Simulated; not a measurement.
# Monolayer HfNCl under biaxial strain: gap (PBEsol, PAW set soft_1)

How does the gap of monolayer HfNCl follow an in-plane strain, and what is it for the row left out?

All values are computed: unnamed code, PBEsol, plane waves, PAW set soft_1, scalar-relativistic unless marked; slabs or sheets with vacuum, the vacuum level from the planar mean of the electrostatic potential. Both in-plane vectors are scaled from the parent's lattice and the atoms relaxed.

```
strain (%)  ionisation potential (eV)  affinity (eV)  gap (eV)                                                gap on the path
        -4                       6.40           4.01      2.39                                          indirect, from Γ to K
        -3                       6.47           4.11      2.36                                          indirect, from Γ to K
        -2                          ?              ?         ?                                                              ?
        -1                       6.61           4.28      2.33                    indirect, from a point between K and Γ to K
        +0                       6.68           4.34      2.34                    indirect, from a point between K and Γ to K
        +1                       6.73           4.40      2.33  nearly direct (the least direct gap, at K, is within 0.03 eV)
        +2                       6.72           4.45      2.27                                                    direct at K
        +3                       6.70           4.48      2.22                                                    direct at K
        +4                       6.67           4.50      2.17                                                    direct at K
```

**Fit.** A least-squares line through the shown values, as rounded, is gap = 2.31 − 0.0245 × strain (%); it misses them by 0.04 eV at most. The fit misses the rows by 0.02 eV on average, and their plain mean by 0.06 eV, so the fit does better. The band edges change their place in the zone along the series, which bends the curves. One line is then a poor summary.

**The withheld row.** The prediction is 2.31 − 0.0245 × (-2) = 2.36 eV. The run gave ionisation potential 6.55 eV, affinity 4.20 eV, gap 2.35 eV, gap on the path indirect, from a point between K and Γ to K. The miss in gap is -0.01 eV, within the scatter of the fitted rows. The mean of the shown rows would have missed by +0.05 eV.

Kohn–Sham gaps are too small, so the affinities are too large and the ionisation potentials usually too small; differences between like compounds are more trustworthy than the values.

Measured cost of this study's runs, whether or not they are used above (HfNCl, 6 atoms, cutoff 420 eV), on shared hosts:

| run | level | k-mesh | hardware | runs | wall time |
| --- | --- | --- | --- | --- | --- |
| relaxation of atoms | PBEsol+D3(BJ) | 6×6×1 | 4 threads of Intel Xeon at 2.50GHz (Skylake/Cascade Lake) | 4 | 11 to 23 s each |
| SCF, states at listed k-points and DOS | PBEsol | 12×12×1 | 4 threads of Intel Xeon at 2.50GHz (Skylake/Cascade Lake) | 4 | 16 to 26 s each |
| relaxation of atoms | PBEsol+D3(BJ) | 6×6×1 | 4 threads of Intel Xeon Platinum 8375C at 2.90GHz (Ice Lake) | 1 | 4.9 s |
| SCF, states at listed k-points and DOS | PBEsol | 12×12×1 | 4 threads of Intel Xeon Platinum 8375C at 2.90GHz (Ice Lake) | 1 | 6.8 s |
| relaxation of atoms | PBEsol+D3(BJ) | 6×6×1 | 4 threads of AMD EPYC (Zen 3) | 1 | 20 s |
| SCF, states at listed k-points and DOS | PBEsol | 12×12×1 | 4 threads of AMD EPYC (Zen 3) | 1 | 33 s |
| relaxation of atoms | PBEsol+D3(BJ) | 6×6×1 | 4 threads of Arm Neoverse V1 | 1 | 6.1 s |
| SCF, states at listed k-points and DOS | PBEsol | 12×12×1 | 4 threads of Arm Neoverse V1 | 1 | 11 s |
| relaxation of atoms | PBEsol+D3(BJ) | 6×6×1 | 4 threads of Arm Neoverse V2 | 1 | 5.1 s |
| SCF, states at listed k-points and DOS | PBEsol | 12×12×1 | 4 threads of Arm Neoverse V2 | 1 | 8.7 s |
| relaxation of atoms | PBEsol+D3(BJ) | 6×6×1 | 4 threads of AMD EPYC 7B13 (Zen 3) | 1 | 8 s |
| SCF, states at listed k-points and DOS | PBEsol | 12×12×1 | 4 threads of AMD EPYC 7B13 (Zen 3) | 1 | 11 s |

[Logs are printed without paths, hosts, clocks, repeated set-up lines and the standing remarks that a program may print on its own settings, such as how far it seeks lower states.]
